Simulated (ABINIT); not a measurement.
# BP (scaled on purpose to 1.04 of the tabulated volume): shift of the fundamental gap against temperature, fitted and tested on a withheld row

System: BP (scaled on purpose to 1.04 of the tabulated volume), 1 B and 1 P in the cell, space group F-43m. Cell as run: a = 3.251, b = 3.251, c = 3.251 Å, angles 60.0, 60.0, 60.0°, 2 atoms.

Method: DFT LDA, scalar-relativistic, plane waves, PseudoDojo norm-conserving pseudopotentials (ABINIT 10.8.3). Settings shared by all rows: cutoff 38 Ha, 24×24×24 k-mesh, fixed occupations, 4×4×4 q-mesh, fine mesh 24×24×24, 14 bands, sternheimer 1, zcut 0.01 eV, froehlich correction on.

Non-adiabatic Allen-Heine-Cardona theory, fixed cell.

Results; the value marked ? is withheld:

```csv
temperature (K),shift of the fundamental gap (meV)
0,?
100,-109
200,-115
300,-127
400,-144
500,-164
600,-187
700,-211
800,-235
```

What shift of the fundamental gap should the row at temperature = 0 K hold? Fit a suitable law to the other rows.

**Law.** In a one-oscillator model the gap shift follows the Bose–Einstein number n = 1/(exp(Θ/T) − 1). A scan over Θ on the fitted rows gives the least misfit at Θ = 780 K, and the rest is a straight line in n. In symbols, ΔE = c0 + c1 n, with shift of the fundamental gap in meV.

**Fit.** Least squares on 8 rows: the means are 0.250238 for n and -161.5 for the value; the sums about the means are Sxx = 0.349902 and Sxy = -72.2563. So c1 = Sxy/Sxx = -206.5 and c0 = -161.5 − c1 × 0.250238 = -109.82.

```csv
temperature (K),n,computed,fit,computed − fit
100,4.099e-4,-109,-109.9,0.9
200,0.02066,-115,-114.1,-0.9
300,0.080233,-127,-126.4,-0.6
400,0.16587,-144,-144.1,0.1
500,0.26604,-164,-164.8,0.8
600,0.37463,-187,-187.2,0.2
700,0.48843,-211,-210.7,-0.3
800,0.60563,-235,-234.9,-0.1
```

An adiabatic single oscillator would have c0 = c1/2 = -103 meV; the fit has c0 = -110 meV, close to that.

**Prediction.** At temperature = 0 K, n = 0, so the law predicts -109.8 meV. The computed value is -108 meV, 1.8 above the prediction (1.7 % of it). The row lies beyond the fitted rows, so this is an extrapolation. The miss is 3.1 times the rms residual of the fit, 0.6.

Wall times in the study that this comes from, which may hold more runs than are used here (ABINIT, LDA, BP, 2 atoms, cutoff 38 Ha, q-mesh 4×4×4), all on 4 MPI ranks of Intel Xeon at 2.70GHz, shared host:

| run | k-mesh | dense mesh | wall time |
| --- | --- | --- | --- |
| phonons and first-order potentials by linear response | 8×8×8 | – | 23 min |
| electron-phonon self-energy | 24×24×24 | 24×24×24 | 4 min |

Each time is that of one step. Some steps read the files of earlier runs, which need not all be listed here.

[Launcher and loader lines and one remark on files are left out of these logs.]

[Logs are printed without paths, hosts, clocks, repeated set-up lines and the standing remarks that a program may print on its own settings, such as how far it seeks lower states.]

[Hosts, paths, dates, database ids (printed as entryN), source tags and the programs' standing remarks are cut or masked in the printed files.]
